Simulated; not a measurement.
# B (R-3m): V_B-H, q = +1

Aim: the structure, spin and electronic states of V_B-H in B (R-3m) with charge +1. The model is a cell of 96 host atoms with 1 B taken out and 1 H put in.

Calculated with an electronic-structure code; plane-wave PAW DFT, PBEsol; relaxation and single points of a defect supercell at fixed charge in a uniform background.

## Step 1: Set-up

The cell holds 96 atoms: 95 B and 1 H. Its edges and angles: a = 10.057 Å, b = 10.057 Å, c = 10.057 Å, α = 58.0°, β = 58.0°, γ = 58.0°. It derives from B (space group R-3m). Nearest the centre at fractional (0.611, 0.611, 0.315): H96 at 0.28 Å, B58 at 1.77 Å, B35 at 1.77 Å, B74 at 1.79 Å, B29 at 1.79 Å, B52 at 1.79 Å, B80 at 1.99 Å, B79 at 1.99 Å. The cell carries charge +1.

Screening for the image-charge correction: ε∞ = (10.40, 10.40, 7.74), ε0 = (10.58, 10.58, 7.78), computed on the host (DFPT, PBEsol).

The cell's shortest repeat is 9.8 Å.

The run is spin-polarised, with the moment locked to 1 μB.

## Step 2: Relaxing the atoms, PBEsol

Each atom starts 0.05 Å or so off its site in a random direction. Forces are taken at one point at (¼, ¼, ¼). The cell holds 1 electron fewer than the neutral one, with a uniform background that keeps it neutral on the whole. The electron count is odd, so at least one spin is unpaired; this run locks the moment at 1 μB.

Input file qp1_M1.relax/input.yaml:

```yaml
crystal:
  lattice:
    - [4.87628785, 2.8153261, 8.33286617]
    - [-4.87628785, 2.8153261, 8.33286617]
    - [0.0, -5.63065221, 8.33286617]
  atoms:
    - { symbol: B, position: [0.00530857, 0.32691151, 0.00530857] }
    - { symbol: B, position: [0.00530857, 0.00530857, 0.32691151] }
    - { symbol: B, position: [0.32691151, 0.00530857, 0.00530857] }
[... 2 atom lines left out ...]
    - { symbol: B, position: [0.49469143, 0.49469143, 0.17308849] }
    - { symbol: B, position: [0.11079417, 0.31490406, 0.11079417] }
[... 1 atom line left out ...]
    - { symbol: B, position: [0.31490406, 0.11079417, 0.11079417] }
[... 3 atom lines left out ...]
    - { symbol: B, position: [0.00530857, 0.32691151, 0.50530857] }
[... 1 atom line left out ...]
    - { symbol: B, position: [0.32691151, 0.00530857, 0.50530857] }
[... 2 atom lines left out ...]
    - { symbol: B, position: [0.49469143, 0.49469143, 0.67308849] }
[... 5 atom lines left out ...]
    - { symbol: B, position: [0.38920583, 0.38920583, 0.68509594] }
[... 1 atom line left out ...]
    - { symbol: B, position: [0.00530857, 0.50530857, 0.32691151] }
[... 2 atom lines left out ...]
    - { symbol: B, position: [0.49469143, 0.67308849, 0.49469143] }
    - { symbol: B, position: [0.49469143, 0.99469143, 0.17308849] }
[... 3 atom lines left out ...]
    - { symbol: B, position: [0.18509594, 0.88920583, 0.38920583] }
    - { symbol: B, position: [0.38920583, 0.68509594, 0.38920583] }
    - { symbol: B, position: [0.38920583, 0.88920583, 0.18509594] }
[... 2 atom lines left out ...]
    - { symbol: B, position: [0.32691151, 0.50530857, 0.50530857] }
[... 1 atom line left out ...]
    - { symbol: B, position: [0.49469143, 0.67308849, 0.99469143] }
[... 1 atom line left out ...]
    - { symbol: B, position: [0.11079417, 0.81490406, 0.61079417] }
[... 1 atom line left out ...]
    - { symbol: B, position: [0.31490406, 0.61079417, 0.61079417] }
[... 4 atom lines left out ...]
    - { symbol: B, position: [0.50530857, 0.00530857, 0.32691151] }
[... 1 atom line left out ...]
    - { symbol: B, position: [0.67308849, 0.49469143, 0.49469143] }
[... 1 atom line left out ...]
    - { symbol: B, position: [0.99469143, 0.49469143, 0.17308849] }
[... 3 atom lines left out ...]
    - { symbol: B, position: [0.68509594, 0.38920583, 0.38920583] }
    - { symbol: B, position: [0.88920583, 0.18509594, 0.38920583] }
    - { symbol: B, position: [0.88920583, 0.38920583, 0.18509594] }
    - { symbol: B, position: [0.50530857, 0.32691151, 0.50530857] }
[... 2 atom lines left out ...]
    - { symbol: B, position: [0.67308849, 0.49469143, 0.99469143] }
[... 2 atom lines left out ...]
    - { symbol: B, position: [0.61079417, 0.31490406, 0.61079417] }
[... 1 atom line left out ...]
    - { symbol: B, position: [0.81490406, 0.11079417, 0.61079417] }
[... 3 atom lines left out ...]
    - { symbol: B, position: [0.50530857, 0.82691151, 0.00530857] }
    - { symbol: B, position: [0.50530857, 0.50530857, 0.32691151] }
    - { symbol: B, position: [0.82691151, 0.50530857, 0.00530857] }
[... 3 atom lines left out ...]
    - { symbol: B, position: [0.61079417, 0.81490406, 0.11079417] }
    - { symbol: B, position: [0.81490406, 0.61079417, 0.11079417] }
    - { symbol: B, position: [0.68509594, 0.88920583, 0.38920583] }
    - { symbol: B, position: [0.88920583, 0.68509594, 0.38920583] }
    - { symbol: B, position: [0.88920583, 0.88920583, 0.18509594] }
    - { symbol: B, position: [0.50530857, 0.82691151, 0.50530857] }
    - { symbol: B, position: [0.50530857, 0.50530857, 0.82691151] }
    - { symbol: B, position: [0.82691151, 0.50530857, 0.50530857] }
    - { symbol: B, position: [0.67308849, 0.99469143, 0.99469143] }
    - { symbol: B, position: [0.99469143, 0.67308849, 0.99469143] }
[... 4 atom lines left out ...]
    - { symbol: B, position: [0.68509594, 0.88920583, 0.88920583] }
    - { symbol: B, position: [0.88920583, 0.68509594, 0.88920583] }
[... 1 atom line left out ...]
    - { symbol: H, position: [0.621658, 0.576331, 0.327193] }
  host:
    repeats: [2, 2, 2]
    atoms:
      - { symbol: B, position: [0.01061714, 0.65382302, 0.01061714] }
      - { symbol: B, position: [0.01061714, 0.01061714, 0.65382302] }
      # ... 10 more atoms of the perfect host
total_charge: 1
basis:
  ecutwfc: 420
  xc_grid: 2
hamiltonian:
  xc: pbesol
  pseudopotentials: { kind: paw, paw: { folder: soft_1 }, xc_functional: pbe }
kpoints:
  mp_grid: { grid: [1, 1, 1], shift: [0.25, 0.25, 0.25] }
magnetization:
  spin_polarized: true
  initial_magnetization: 1
  spin_locking: { lock_magnetization: hard }
scf:
  occupations: { method: fixed }
  max_iter: 80
output:
  forces: true
  charged_corrections:
    epsilon: [10.4, 10.4, 7.74]
    static_epsilon: [10.58, 10.58, 7.78]
    defect_position: [0.610794, 0.610794, 0.314904]
relax:
  f_tol: 0.02
  max_steps: 80
  random_displacement: { amplitude: 0.05, seed: 5699 }
checkpoint:
  write: "../qp1_M1.relax.run"
  compress: false
  write_wavefunctions: true
  write_every: 100000
```

On the command line:

```bash
> dft run input.yaml --threads 4 --pin off --max-ram 7536MiB --backend cpu --events-out ev --progress --plain --runs-dir out
```

Numbers of over 12 decimals in the logs are rounded to 6 here.

Log:

```text
[... repeated set-up lines and file paths are left out, and long positions are rounded to six places ...]
Engine: dft, aarch64-unknown-linux-gnu
Pseudopotentials: kind: paw
Pseudopotential: B, paw, valence charge 3, recommended cutoff 420 eV (normal), soft_1/B.paw
Pseudopotential: H, paw, valence charge 1, recommended cutoff 420 eV (normal), soft_1/H.paw
Functional definition: PBEsol
  exchange = pbesol_x
  correlation = pbesol_c
Crystal: 96 atoms, lattice volume = 686.379 Å³
Basis set: ecut = 420 eV, 13449 PW (Γ), exchange–correlation on 144×144×144 points (8 copies of the dense FFT grid, shifted against one another)
Bands: 239, of which v1, the nominal top of the filled ones, is band 143 counted from 1 (142 counted from 0)
Symmetry: 1 space group operations
k-points: 1
Non-local potential: B, projectors of the file, l = 0: 2, l = 1: 2, l = 2: 1
Non-local potential: H, projectors of the file, l = 0: 2, l = 1: 1
PAW form: soft (Blöchl's): semilocal exchange-correlation on the pseudo side does not see the compensation charge
PAW frozen core: B, regenerated for the run's functional, and the local potential with it (the file was generated under x = pbe(κ = 0.804, μ = 0.219515), c = pbe(β = 0.066725))
PAW one-centre angular grid: B, 110 points (default); XC on 64 Gauss nodes
PAW one-centre angular grid: H, 110 points (default); XC on 64 Gauss nodes
Initial density: superposition of atomic densities (chi_scale 0.1, normalization cell)
Starting moments: Σ|m| = 1 μB on 96 of 96 sites
Initial wavefunctions: pseudopotential atomic-orbital guess
Functional: x = pbesol(κ = 0.804, μ = 0.123457), c = pbesol(β = 0.046)
SCF iter   1: F=—  HF=-14556.165671 eV  |F-HF|=—  |Δ(HF+E_count)|=         —  Δρ=4.76e-2 (↑4.76e-2 ↓4.74e-2)  dr2=9.66e1  dr2_m=2.27e-2  M=1.000 μB ∫|m|=1.002 μB  β_m=0.30  ethr=3.10e-3  ⟨swp⟩=4.0  Hψ=1962  notcnv=0  defer=186
preconditioner: auto → Resta (q_TF=auto, 2.357 Å⁻¹)  ε∞=4.5  [insulator: Δε(μ)=0.246 eV  Ē_g=12.882 eV  n_scr=168 (ndim 8)  ℏωp=23.9 eV  f_vac=0.000  ε∞_Penn≈4.5]
spin=Collinear: Resta preconditioning applied to the charge; magnetization (m = ρ↑ − ρ↓) channel mixes plain (no charge-response kernel on spin).
SCF iter   2: F=—  HF=-14538.130082 eV  |F-HF|=—  |Δ(HF+E_count)|=    1.80e1  Δρ=3.34e-2 (↑3.34e-2 ↓3.31e-2)  dr2=4.55e1  dr2_m=9.28e-3  M=1.000 μB ∫|m|=1.011 μB  β_m=0.63  ethr=3.10e-3  ⟨swp⟩=2.0  Hψ=697  notcnv=0  defer=185
SCF iter   3: F=—  HF=-14521.881046 eV  |F-HF|=—  |Δ(HF+E_count)|=    1.62e1  Δρ=4.84e-3 (↑4.35e-3 ↓4.84e-3)  dr2=1.07e0  dr2_m=7.82e-3  M=1.000 μB ∫|m|=1.090 μB  β_m=0.71  ethr=3.10e-3  ⟨swp⟩=2.5  Hψ=608  notcnv=0  defer=186
SCF iter   4: F=—  HF=-14521.807927 eV  |F-HF|=—  |Δ(HF+E_count)|=   7.31e-2  Δρ=6.38e-3 (↑1.77e-3 ↓6.38e-3)  dr2=1.72e0  dr2_m=4.92e-2  M=1.000 μB ∫|m|=1.071 μB  β_m=0.61  ethr=3.74e-4  ⟨swp⟩=2.0  Hψ=703  notcnv=0  defer=188
SCF iter   5: F=—  HF=-14521.708689 eV  |F-HF|=—  |Δ(HF+E_count)|=   9.92e-2  Δρ=2.79e-3 (↑9.53e-4 ↓2.79e-3)  dr2=2.97e-1  dr2_m=8.85e-3  M=1.000 μB ∫|m|=1.106 μB  β_m=0.61  ethr=3.74e-4  ⟨swp⟩=2.5  Hψ=453  notcnv=0  defer=188
SCF iter   6: F=—  HF=-14521.689548 eV  |F-HF|=—  |Δ(HF+E_count)|=   1.91e-2  Δρ=2.00e-3 (↑4.60e-4 ↓2.00e-3)  dr2=1.31e-1  dr2_m=5.47e-3  M=1.000 μB ∫|m|=1.103 μB  β_m=0.81  ethr=1.04e-4  ⟨swp⟩=1.0  Hψ=398  notcnv=0  defer=185
SCF iter   7: F=—  HF=-14521.684725 eV  |F-HF|=—  |Δ(HF+E_count)|=   4.82e-3  Δρ=2.31e-3 (↑1.23e-4 ↓2.31e-3)  dr2=1.52e-1  dr2_m=8.19e-3  M=1.000 μB ∫|m|=1.080 μB  β_m=0.68  ethr=4.61e-5  ⟨swp⟩=1.5  Hψ=413  notcnv=0  defer=186
SCF iter   8: F=—  HF=-14521.683875 eV  |F-HF|=—  |Δ(HF+E_count)|=   8.50e-4  Δρ=5.52e-4 (↑1.33e-4 ↓5.52e-4)  dr2=7.38e-3  dr2_m=5.74e-4  M=1.000 μB ∫|m|=1.100 μB  β_m=0.67  ethr=4.61e-5  ⟨swp⟩=1.0  Hψ=302  notcnv=0  defer=176
SCF iter   9: F=—  HF=-14521.684108 eV  |F-HF|=—  |Δ(HF+E_count)|=   2.33e-4  Δρ=2.65e-4 (↑6.30e-5 ↓2.65e-4)  dr2=1.57e-3  dr2_m=1.34e-4  M=1.000 μB ∫|m|=1.103 μB  β_m=0.83  ethr=2.59e-6  ⟨swp⟩=1.5  Hψ=303  notcnv=0  defer=176
SCF iter  10: F=—  HF=-14521.684233 eV  |F-HF|=—  |Δ(HF+E_count)|=   1.25e-4  Δρ=2.69e-4 (↑3.53e-5 ↓2.69e-4)  dr2=2.10e-3  dr2_m=1.14e-4  M=1.000 μB ∫|m|=1.105 μB  β_m=0.72  ethr=5.49e-7  ⟨swp⟩=2.0  Hψ=415  notcnv=0  defer=177
SCF iter  11: F=—  HF=-14521.684225 eV  |F-HF|=—  |Δ(HF+E_count)|=   8.19e-6  Δρ=1.97e-4 (↑1.45e-5 ↓1.97e-4)  dr2=1.12e-3  dr2_m=6.06e-5  M=1.000 μB ∫|m|=1.108 μB  β_m=0.82  ethr=5.49e-7  ⟨swp⟩=1.0  Hψ=302  notcnv=0  defer=177
SCF iter  12: F=—  HF=-14521.684207 eV  |F-HF|=—  |Δ(HF+E_count)|=   1.87e-5  Δρ=2.93e-5 (↑5.24e-6 ↓2.93e-5)  dr2=2.50e-5  dr2_m=1.39e-6  M=1.000 μB ∫|m|=1.111 μB  β_m=0.91  ethr=3.94e-7  ⟨swp⟩=1.0  Hψ=302  notcnv=0  defer=177
SCF iter  13: F=—  HF=-14521.684206 eV  |F-HF|=—  |Δ(HF+E_count)|=   7.19e-7  Δρ=7.29e-6 (↑2.28e-6 ↓7.29e-6)  dr2=1.66e-6  dr2_m=9.19e-8  M=1.000 μB ∫|m|=1.111 μB  β_m=0.77  ethr=3.51e-9  ⟨swp⟩=3.0  Hψ=1030  notcnv=0
SCF iter  14: F=-14521.684206 eV  HF=-14521.684206 eV  |F-HF|=4.72e-8  |Δ(HF+E_count)|=   3.39e-8  Δρ=3.20e-6 (↑8.77e-7 ↓3.20e-6)  dr2=1.10e-7  dr2_m=1.91e-8  M=1.000 μB ∫|m|=1.111 μB  ethr=5.83e-10  ⟨swp⟩=2.0  Hψ=764  notcnv=0
SCF 1 converged in 14 iterations: F = -14521.684206 eV  dr2 = 1.10e-7
  greatest PAW one-centre occupation: 0.558 electrons in one spin orbital (limit 2), on the B atom at site 84 (counted from 0), in its partial waves of l = 0
relax step   1: F+E_penalty+E_count = -14521.68420575 eV  Δ(F+E_penalty+E_count) = +0.000e0 eV  max|allowed force component| = 3.121e0 eV/Å  Δτ_max = 0.0000 Å  (14 SCF iters, dr2 threshold 1.00e-5 eV, accepted)
[... the SCF cycles and remarks between the steps are left out from here to the last step ...]
relax step   2: F+E_penalty+E_count = -14524.10010605 eV  Δ(F+E_penalty+E_count) = -2.416e0 eV  max|allowed force component| = 1.724e0 eV/Å  Δτ_max = 0.0928 Å  (8 SCF iters, dr2 threshold 1.00e-4 eV, accepted)
relax step   3: F+E_penalty+E_count = -14525.12397999 eV  Δ(F+E_penalty+E_count) = -1.024e0 eV  max|allowed force component| = 7.509e-1 eV/Å  Δτ_max = 0.1781 Å  (6 SCF iters, dr2 threshold 1.00e-4 eV, accepted)
relax step   4: F+E_penalty+E_count = -14525.19171057 eV  Δ(F+E_penalty+E_count) = -6.773e-2 eV  max|allowed force component| = 6.163e-1 eV/Å  Δτ_max = 0.0484 Å  (4 SCF iters, dr2 threshold 1.00e-4 eV, accepted)
relax step   5: F+E_penalty+E_count = -14525.33555145 eV  Δ(F+E_penalty+E_count) = -1.438e-1 eV  max|allowed force component| = 7.347e-1 eV/Å  Δτ_max = 0.1948 Å  (5 SCF iters, dr2 threshold 7.20e-5 eV, accepted)
relax step   6: F+E_penalty+E_count = -14525.47758193 eV  Δ(F+E_penalty+E_count) = -1.420e-1 eV  max|allowed force component| = 5.597e-1 eV/Å  Δτ_max = 0.1938 Å  (5 SCF iters, dr2 threshold 1.00e-4 eV, accepted)
relax step   7: F+E_penalty+E_count = -14525.60375358 eV  Δ(F+E_penalty+E_count) = -1.262e-1 eV  max|allowed force component| = 3.327e-1 eV/Å  Δτ_max = 0.1953 Å  (5 SCF iters, dr2 threshold 1.00e-4 eV, accepted)
relax step   8: F+E_penalty+E_count = -14525.65881436 eV  Δ(F+E_penalty+E_count) = -5.506e-2 eV  max|allowed force component| = 2.933e-1 eV/Å  Δτ_max = 0.1914 Å  (4 SCF iters, dr2 threshold 3.91e-5 eV, accepted)
relax step   9: F+E_penalty+E_count = -14525.64167416 eV  Δ(F+E_penalty+E_count) = +1.714e-2 eV  max|allowed force component| = 5.121e-1 eV/Å  Δτ_max = 0.2000 Å  (5 SCF iters, dr2 threshold 3.04e-5 eV, rejected (line search))
relax step  10: F+E_penalty+E_count = -14525.68218318 eV  Δ(F+E_penalty+E_count) = -2.337e-2 eV  max|allowed force component| = 4.582e-2 eV/Å  Δτ_max = 0.0884 Å  (7 SCF iters, accepted)
SCF iter   1: F=—  HF=-14525.683196 eV  |F-HF|=—  |Δ(HF+E_count)|=         —  Δρ=2.66e-4 (↑2.58e-4 ↓2.66e-4)  dr2=1.11e-3  dr2_m=3.39e-7  M=1.000 μB ∫|m|=1.114 μB  β_m=0.30  ethr=7.49e-6  ⟨swp⟩=4.5  Hψ=890  notcnv=0  defer=189
SCF iter   2: F=—  HF=-14525.683079 eV  |F-HF|=—  |Δ(HF+E_count)|=   1.17e-4  Δρ=1.89e-4 (↑1.83e-4 ↓1.89e-4)  dr2=5.06e-4  dr2_m=1.76e-7  M=1.000 μB ∫|m|=1.114 μB  β_m=0.63  ethr=3.88e-7  ⟨swp⟩=1.0  Hψ=494  notcnv=0  defer=177
SCF iter   3: F=—  HF=-14525.682995 eV  |F-HF|=—  |Δ(HF+E_count)|=   8.31e-5  Δρ=2.10e-5 (↑2.02e-5 ↓2.10e-5)  dr2=7.42e-6  dr2_m=3.21e-9  M=1.000 μB ∫|m|=1.114 μB  β_m=0.69  ethr=1.78e-7  ⟨swp⟩=2.0  Hψ=573  notcnv=0  defer=175
SCF iter   4: F=—  HF=-14525.683175 eV  |F-HF|=—  |Δ(HF+E_count)|=   1.80e-4  Δρ=4.21e-6 (↑4.15e-6 ↓4.21e-6)  dr2=6.25e-7  dr2_m=1.60e-10  M=1.000 μB ∫|m|=1.114 μB  β_m=0.76  ethr=2.60e-9  ⟨swp⟩=2.0  Hψ=574  notcnv=0  defer=175
SCF iter   5: F=-14525.683175 eV  HF=-14525.683175 eV  |F-HF|=1.18e-8  |Δ(HF+E_count)|=   8.62e-8  Δρ=1.42e-6 (↑1.42e-6 ↓1.42e-6)  dr2=8.27e-8  dr2_m=1.42e-11  M=1.000 μB ∫|m|=1.114 μB  ethr=3.51e-11  ⟨swp⟩=4.0  Hψ=1058  notcnv=0
SCF 11 converged in 5 iterations: F = -14525.683175 eV  dr2 = 8.27e-8
relax step  11: F+E_penalty+E_count = -14525.68317524 eV  Δ(F+E_penalty+E_count) = -9.921e-4 eV  max|allowed force component| = 1.432e-2 eV/Å  Δτ_max = 0.0333 Å  (5 SCF iters, accepted)
NSCF: frozen V_eff on 1 k-points
the band table was solved once a step of the walk had ended and its energy, with any forces and stress, was formed, with the checks that follow a solve (2536 applications of the Hamiltonian). They found nothing against the state; [...]
SCF converged after 5 iterations
Magnetization: 1.0000 μB (143.0000 up, 142.0000 down)
Absolute magnetization: 1.1157 μB (∫|ρ↑−ρ↓|, with the PAW one-centre terms)
Spin contamination: 0.0007 ħ² per cell (⟨S²⟩ above its minimum at these occupations)
Per-site moments (μB) at R_I (Å): [(1.729768870641762e-5, 0.687197), (-0.000217001, 0.683636), (1.7892156645534137e-5, 0.687194), [... 93 left out ...]
Free energy (F): -14525.683175 eV
Harris-Foulkes:  -14525.683175 eV  (|F-HF|=1.18e-8)
Internal energy: -14525.683175 eV  (E = F + TS)
E sigma→0 (E₀):  -14525.683175 eV
Fermi energy:    8.820349 (↑ 8.820349, ↓ 8.595104) eV
--- Per-component energies (eV) ---
  E_band       = 727.332411
  E_kinetic    = 4750.908505
  E_local      = -2523.958624  (includes V_loc(G=0)·N_el)
  E_nonlocal   = 750.686740
  E_hartree    = 839.121509
  E_xc         = -3115.721424
  E_vxc        = -3680.628902  (∫ρ·V_xc dr)
  E_paw        = -7128.696463  (= ΣΔE_a)
  E_vpaw       = -247.916329  (= ΣTr[D̂ρ^β])
  E_aug_tail   = -0.000281  (compensation charges beyond the density's cutoff)
  E_ewald      = -8099.420674
  E_core_change = 1.397536  (= ΣΔE_core)
  E_smearing   = -0.000000  (= −TS)
  E_closure    = 0.000000  (closes the sum)
  E_deformation_potential = 18.850021  (in the stress; not in F)
  Σ components = -14525.683175   (vs F -14525.683175, Δ=0.00e0)
--- Forces (eV/Å), atoms counted from 1 ---
  atom   1  B      0.00019530    -0.00307005    -0.00246827
  atom   2  B     -0.00251978     0.00097705     0.00166504
  [... 26 atoms left out ...]
  atom  29  B      0.00431531     0.00540829    -0.00397411
  [... 5 atoms left out ...]
  atom  35  B     -0.00214599    -0.00855735     0.00213928
  atom  36  B      0.00147655     0.00274676     0.00454817
  [... 15 atoms left out ...]
  atom  52  B     -0.00987117    -0.00645483    -0.01348614
  [... 5 atoms left out ...]
  atom  58  B     -0.00525870     0.00796806     0.00663170
  [... 1 atom left out ...]
  atom  60  B      0.00342841     0.00715004    -0.00170070
  [... 13 atoms left out ...]
  atom  74  B      0.00414436     0.00006102    -0.00613981
  [... 4 atoms left out ...]
  atom  79  B      0.00424418    -0.00681318     0.00036620
  atom  80  B     -0.00633127     0.00531743    -0.00219091
  [... 15 atoms left out ...]
  atom  96  H      0.01431732    -0.01130318     0.00228726
  max |Σ_I F_I| component: 6.65e-5 eV/Å
--- Charged-cell corrections in eV (Makov–Payne, q = +1.000 e, ε = [10.580, 10.580, 7.780]) ---
  F (periodic)     = -14525.683175  (uncorrected; the corrections below are reported, never added to it)
  E_corr1          = +0.245165  (monopole, q²α_M/2ε̄L, of the cell on which ε is isotropic)
  F Makov-Payne    = -14525.438011  (F + E_corr1; no measured alignment; for a localised charge, not one spread in a band: unchecked)
  no potential alignment in this run, which stands beside a crystal: run the host's input off dft write-host-input, and read the two finished runs by dft place-levels (neither reads a slab, a wire or a sheet, whose cell leaves a vacuum)
--- Band table (eV) ---
  k-point 0 ↑: bands = ["-7.1229", "-6.6195", "-6.2858", "-6.2755", [... 231 left out ...] "18.6572", "18.6946", "18.7180", "18.8216"]
  k-point 0 ↓: bands = ["-7.0871", "-6.6091", "-6.2471", "-6.2382", [... 231 left out ...] "18.6816", "18.7205", "18.7424", "18.8413"]
--- Relaxed structure (11 steps of the walk, 10 accepted, 0 SCFs on fresh bases) ---
  F+E_penalty+E_count = -14525.68317524 eV   max|allowed force component| = 1.432e-2 eV/Å
  atoms:
    - { symbol: B, position: [0.001322, 0.329295, 0.006575] }
    - { symbol: B, position: [0.005498, 0.005499, 0.324813] }
    [... 26 atoms left out ...]
    - { symbol: B, position: [0.492156, 0.672085, 0.500961] }
    [... 5 atoms left out ...]
    - { symbol: B, position: [0.386851, 0.686122, 0.385519] }
    - { symbol: B, position: [0.400099, 0.873487, 0.189778] }
    [... 15 atoms left out ...]
    - { symbol: B, position: [0.671969, 0.492604, 0.500547] }
    [... 5 atoms left out ...]
    - { symbol: B, position: [0.686004, 0.386941, 0.385437] }
    [... 1 atom left out ...]
    - { symbol: B, position: [0.873334, 0.400248, 0.189886] }
    [... 13 atoms left out ...]
    - { symbol: B, position: [0.503278, 0.503567, 0.328036] }
    [... 4 atoms left out ...]
    - { symbol: B, position: [0.627178, 0.805651, 0.105642] }
    - { symbol: B, position: [0.805553, 0.627234, 0.105778] }
    [... 15 atoms left out ...]
    - { symbol: H, position: [0.626158, 0.627247, 0.375622] }
```

Wall time 2.6 min (4 threads of Arm Neoverse V1, shared host); peak memory 2 GiB; 10 min of CPU time.

(Continued in part 2 of 2.)

[Logs are printed without paths, hosts, clocks, repeated set-up lines and the standing remarks that a program may print on its own settings, such as how far it seeks lower states.]

[Hosts, paths, dates, database ids (printed as entryN), source tags and the programs' standing remarks are cut or masked in the printed files.]

[A defect's name tells the site on which it was built; relaxed atoms can leave that site.]

[For some hosts the program warned that the k-mesh of the response run may be too coarse for force constants and the static dielectric constant; such warnings are not shown here.]
